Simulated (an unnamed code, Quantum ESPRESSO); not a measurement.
# Mode couplings of Cr (Im-3m) in a second program

What λ does ph.x give for Cr (Im-3m), and how does it hang on the broadening? The first relaxation steps of the session are not shown, so no cell shown is the starting entry, unless a step says so.

Program: the unnamed code and Quantum ESPRESSO 7.5. Level of theory: DFT PBE, scalar-relativistic, plane waves, PAW, in the first sound run; inputs show where later runs differ. Results are calculated unless marked as measured.

## 1. The cell after earlier relaxation steps

Symmetry: Im-3m, No. 229, cubic system. Conventional cell: a = 2.850 Å, b = 2.850 Å, c = 2.850 Å, α = 90.00°, β = 90.00°, γ = 90.00°. Cr has 8 Cr at 2.47 Å nearest.

## 2. Relaxation

The structure is brought to rest under this functional. Earlier relaxation steps are not shown.

File input.yaml:

```yaml
crystal:
  lattice:
    - [-1.4248462236, 1.4248462236, 1.4248462236]
    - [1.4248462236, -1.4248462236, 1.4248462236]
    - [1.4248462236, 1.4248462236, -1.4248462236]
  atoms:
    - { symbol: Cr, position: [0.0, 0.0, 0.0] }
kpoints:
  mp_grid: { grid: [14, 14, 14] }
hamiltonian:
  xc: pbe
scf:
  occupations: { method: gaussian, width: 0.1 }
output:
  forces: true
  stress: true
  eigenvalues: true
relax:
  adjacent_minimum: "off"
  f_tol: 0.005
  max_steps: 80
  cell: { stress_tol: 0.05 }
```

Run with:

```
$ dft run input.yaml --threads 4 --pin off --max-ram 8192MiB --backend cpu --events-out ev --progress --plain --runs-dir out
```

Numbers of over 12 decimals in the logs are rounded to 6 here.

The log of the run:

```text
[the first part of the log is left out]
  E_local      = -1174.744766  (includes V_loc(G=0)·N_el)
  E_nonlocal   = 78.356400
  E_hartree    = 513.234194
  E_xc         = -140.280680
  E_vxc        = -179.000341  (∫ρ·V_xc dr)
  E_paw        = -1194.689657  (= ΣΔE_a)
  E_vpaw       = -239.019786  (= ΣTr[D̂ρ^β])
  E_aug_tail   = 0.000304  (compensation charges beyond the density's cutoff)
  E_ewald      = -1803.047652
  E_smearing   = -0.005843  (= −TS)
  E_closure    = 0.000000  (closes the sum)
  Σ components = -3377.733819   (vs F -3377.733819, Δ=0.00e0)
--- Forces (eV/Å), atoms counted from 1 ---
  atom   1  Cr    -0.00000000     0.00000000     0.00000000
  max |Σ_I F_I| component: 6.37e-32 eV/Å
--- Stress (GPa, compression-positive) ---
       -0.003535      -0.000000      -0.000000
        0.000000      -0.003535      -0.000000
       -0.000000       0.000000      -0.003535
  P = ⅓ Tr σ = -0.0035 GPa (-0.035 kbar)
--- Band table (eV; the first three rows and the last of 104) ---
  k-point 0: bands = ["-52.4536", "-23.2315", "-23.2315", "-23.2315", "11.5408", "18.5307", "18.5307", "18.5307", "20.5977", "20.5977", "41.7196"]
  k-point 1: bands = ["-52.4434", "-23.2790", "-23.2461", "-23.2318", "11.7643", "18.4440", "18.5154", "18.6834", "20.5021", "20.6042", "41.1512"]
  k-point 2: bands = ["-52.4148", "-23.4112", "-23.2871", "-23.2326", "12.4024", "18.2074", "18.4329", "19.1244", "20.3168", "20.6277", "39.6303"]
  k-point 103: bands = ["-52.1016", "-23.8648", "-23.8648", "-23.8648", "15.1093", "15.1093", "21.9074", "21.9074", "21.9074", "30.0081", "30.0081"]
--- Relaxed structure (3 steps of the walk, 3 accepted, 1 SCFs on fresh bases) ---
  F+E_penalty+E_count = -3377.73381937 eV   max|allowed force component| = 0.000e0 eV/Å   (the final SCF, on the basis selected at the relaxed cell)
  cell:  # Å, volume = 11.5535 Å³
    - [-1.424133, 1.424133, 1.424133]
    - [1.424133, -1.424133, 1.424133]
    - [1.424133, 1.424133, -1.424133]
  atoms:
    - { symbol: Cr, position: [0.0, 0.0, 0.0] }
```

It took 2.1 s on 4 threads of Arm Neoverse N1, shared host; peak memory 0.28 GiB.

Little changed from the start: no atom moved by 0.005 Å and no cell edge by 0.1 %.

Numbers from this step:

| Item | Value |
| --- | --- |
| pressure | -0.003535 GPa |
| volume per atom | 11.55 Å³ |
| metallic on mesh | yes |
| gap on the k-mesh | 0 eV |

The largest force is now zero by symmetry and the largest stress component 0.0035 GPa.

## 3. Second program, ground state

ph.x needs a tightly converged ground state on the same k mesh; the cell is that of the step before.

This step: DFT PBE, scalar-relativistic, plane waves, GBRV ultrasoft pseudopotentials (Quantum ESPRESSO 7.5).

File pw.in:

```
&CONTROL
  calculation = 'scf'
  prefix      = 'x'
  outdir      = './tmp'
  pseudo_dir  = './pseudo'
  tprnfor     = .true.
  tstress     = .true.
/
&SYSTEM
  ibrav       = 0
  nat         = 1
  ntyp        = 1
  ecutwfc     = 52.0
  ecutrho     = 416.0
  occupations = 'smearing'
  smearing    = 'fd'
  degauss     = 0.00734986
  nbnd        = 14
/
&ELECTRONS
  conv_thr    = 1.0d-11
  mixing_beta = 0.5
/
ATOMIC_SPECIES
 Cr     51.9961  Cr.upf
CELL_PARAMETERS angstrom
    -1.424133133    1.424133133    1.424133133
     1.424133133   -1.424133133    1.424133133
     1.424133133    1.424133133   -1.424133133
ATOMIC_POSITIONS crystal
 Cr     0.000000000   0.000000000   0.000000000
K_POINTS automatic
 15 15 15 0 0 0
```

Run with:

```
$ OMP_NUM_THREADS=1 mpirun -n 4 pw.x -nk 4 -in pw.in > pw.x.log
```

The log of the run:

```text
Program PWSCF v.7.5

     This program is part of the open-source Quantum ESPRESSO suite
     for quantum simulation of materials; please cite
         "P. Giannozzi et al., J. Phys.:Condens. Matter 21 395502 (2009);
         "P. Giannozzi et al., J. Phys.:Condens. Matter 29 465901 (2017);
         "P. Giannozzi et al., J. Chem. Phys. 152 154105 (2020);
     in publications or presentations arising from this work. More details at

     Message from routine setup:
     using ibrav=0 with symmetry is DISCOURAGED, use correct ibrav instead

     G-vector sticks info
     --------------------
     sticks:   dense  smooth     PW     G-vecs:    dense   smooth      PW
     Sum         677     341    117                11057     3997     791

     Using Slab Decomposition

     bravais-lattice index     =            0
     lattice parameter (alat)  =       4.6613  a.u.
     unit-cell volume          =      77.9666 (a.u.)^3
     number of atoms/cell      =            1
     number of atomic types    =            1
     number of electrons       =        14.00
     number of Kohn-Sham states=           14
     kinetic-energy cutoff     =      52.0000  Ry
     charge density cutoff     =     416.0000  Ry
     scf convergence threshold =      1.0E-11
     mixing beta               =       0.5000
     number of iterations used =            8  plain     mixing
     Exchange-correlation=  SLA  PW   PBX  PBC
                           (   1   4   3   4   0   0   0)

     celldm(1)=   4.661333  celldm(2)=   0.000000  celldm(3)=   0.000000
     celldm(4)=   0.000000  celldm(5)=   0.000000  celldm(6)=   0.000000

     crystal axes: (cart. coord. in units of alat)
               a(1) = (  -0.577350   0.577350   0.577350 )
               a(2) = (   0.577350  -0.577350   0.577350 )
               a(3) = (   0.577350   0.577350  -0.577350 )

     reciprocal axes: (cart. coord. in units 2 pi/alat)
               b(1) = ( -0.000000  0.866025  0.866025 )
               b(2) = (  0.866025 -0.000000  0.866025 )
               b(3) = (  0.866025  0.866025  0.000000 )

     PseudoPot. # 1 for Cr read from file:
     ./pseudo/Cr.upf
     Pseudo is Ultrasoft + core correction, Zval = 14.0
     Using radial grid of  857 points,  6 beta functions with:
                l(1) =   0
                l(2) =   0
                l(3) =   1
                l(4) =   1
                l(5) =   2
                l(6) =   2
     Q(r) pseudized with  8 coefficients,  rinner =    0.950   0.950   0.950
                                                       0.950   0.950

     atomic species   valence    mass     pseudopotential
     Cr               14.00    51.99610     Cr( 1.00)

     48 Sym. Ops., with inversion, found

   Cartesian axes

     site n.     atom                  positions (alat units)
         1        Cr     tau(   1) = (   0.0000000   0.0000000   0.0000000  )

     number of k points=   120  Fermi-Dirac smearing, width (Ry)=  0.0073

     Number of k-points >= 100: set verbosity='high' to print them.

     Dense  grid:    11057 G-vectors     FFT dimensions: (  32,  32,  32)

     Smooth grid:     3997 G-vectors     FFT dimensions: (  24,  24,  24)

     Check: negative core charge=   -0.000005

     Initial potential from superposition of free atoms

     starting charge      13.0000, renormalised to      14.0000

     negative rho (up, down):  8.006E-04 0.000E+00
     Starting wfcs are   10 randomized atomic wfcs +    4 random wfcs

     Self-consistent Calculation

     iteration #  1     ecut=    52.00 Ry     beta= 0.50
     Davidson diagonalization with overlap
     ethr =  1.00E-02,  avg # of iterations =  5.0

     negative rho (up, down):  1.088E-03 0.000E+00

     total energy              =    -174.84201320 Ry
     estimated scf accuracy    <       2.04481940 Ry

     iteration #  2     ecut=    52.00 Ry     beta= 0.50
     Davidson diagonalization with overlap
     ethr =  1.00E-02,  avg # of iterations =  2.0

     negative rho (up, down):  8.794E-04 0.000E+00

     total energy              =    -175.40287383 Ry
     estimated scf accuracy    <       0.39939516 Ry

     iteration #  3     ecut=    52.00 Ry     beta= 0.50
     Davidson diagonalization with overlap
     ethr =  2.85E-03,  avg # of iterations =  1.3

     negative rho (up, down):  8.192E-04 0.000E+00

     total energy              =    -175.49103491 Ry
     estimated scf accuracy    <       0.00634503 Ry

     iteration #  4     ecut=    52.00 Ry     beta= 0.50
     Davidson diagonalization with overlap
     ethr =  4.53E-05,  avg # of iterations =  2.3

     negative rho (up, down):  8.040E-04 0.000E+00

     total energy              =    -175.49294444 Ry
     estimated scf accuracy    <       0.00785840 Ry

     iteration #  5     ecut=    52.00 Ry     beta= 0.50
     Davidson diagonalization with overlap
     ethr =  4.53E-05,  avg # of iterations =  1.4

     negative rho (up, down):  8.056E-04 0.000E+00

     total energy              =    -175.49416348 Ry
     estimated scf accuracy    <       0.00004723 Ry

     iteration #  6     ecut=    52.00 Ry     beta= 0.50
     Davidson diagonalization with overlap
     ethr =  3.37E-07,  avg # of iterations =  2.1

     negative rho (up, down):  8.054E-04 0.000E+00

     total energy              =    -175.49417881 Ry
     estimated scf accuracy    <       0.00000049 Ry

     iteration #  7     ecut=    52.00 Ry     beta= 0.50
     Davidson diagonalization with overlap
     ethr =  3.51E-09,  avg # of iterations =  2.0

     negative rho (up, down):  8.057E-04 0.000E+00

     total energy              =    -175.49417868 Ry
     estimated scf accuracy    <       0.00000054 Ry

     iteration #  8     ecut=    52.00 Ry     beta= 0.50
     Davidson diagonalization with overlap
     ethr =  3.51E-09,  avg # of iterations =  1.9

     negative rho (up, down):  8.057E-04 0.000E+00

     total energy              =    -175.49417881 Ry
     estimated scf accuracy    <       0.00000002 Ry

     iteration #  9     ecut=    52.00 Ry     beta= 0.50
     Davidson diagonalization with overlap
     ethr =  1.46E-10,  avg # of iterations =  1.4

     negative rho (up, down):  8.057E-04 0.000E+00

     total energy              =    -175.49417881 Ry
     estimated scf accuracy    <          6.3E-10 Ry

     iteration # 10     ecut=    52.00 Ry     beta= 0.50
     Davidson diagonalization with overlap
     ethr =  4.52E-12,  avg # of iterations =  2.0

     negative rho (up, down):  8.057E-04 0.000E+00

     total energy              =    -175.49417881 Ry
     estimated scf accuracy    <          6.2E-11 Ry

     iteration # 11     ecut=    52.00 Ry     beta= 0.50
     Davidson diagonalization with overlap
     ethr =  4.44E-13,  avg # of iterations =  1.6

     negative rho (up, down):  8.057E-04 0.000E+00

     End of self-consistent calculation

     Number of k-points >= 100: set verbosity='high' to print the bands.

     the Fermi energy is    19.4890 ev

!    total energy              =    -175.49417881 Ry
     estimated scf accuracy    <          2.9E-12 Ry
     smearing contrib. (-TS)   =      -0.00205582 Ry
     internal energy E=F+TS    =    -175.49212299 Ry

     The total energy is F=E-TS. E is the sum of the following terms:
     one-electron contribution =     -57.13598182 Ry
     hartree contribution      =      36.60482671 Ry
     xc contribution           =     -22.43940969 Ry
     ewald contribution        =    -132.52155819 Ry

     convergence has been achieved in  11 iterations

     negative rho (up, down):  8.057E-04 0.000E+00

     Forces acting on atoms (cartesian axes, Ry/au):

     atom    1 type  1   force =     0.00000000    0.00000000    0.00000000

     Total force =     0.000000     Total SCF correction =     0.000000

     Computing stress (Cartesian axis) and pressure

     negative rho (up, down):  8.057E-04 0.000E+00
          total   stress  (Ry/bohr**3)                   (kbar)     P=       -0.53
  -0.00000359   0.00000000  -0.00000000           -0.53        0.00       -0.00
  -0.00000000  -0.00000359  -0.00000000           -0.00       -0.53       -0.00
  -0.00000000   0.00000000  -0.00000359           -0.00        0.00       -0.53

     Writing all to output data dir ./tmp/x.save/ :
     XML data file, charge density, pseudopotentials, collected wavefunctions

   JOB DONE.
```

Numbers from this step:

```
pressure : -0.05300 GPa
```

With these potentials, mesh and smearing the cell is at -0.053 GPa.

[end of part 1 of 2]

[Logs are printed without paths, hosts, clocks, repeated set-up lines and the standing remarks that a program may print on its own settings, such as how far it seeks lower states.]

[Hosts, paths, dates, database ids (printed as entryN), source tags and the programs' standing remarks are cut or masked in the printed files.]
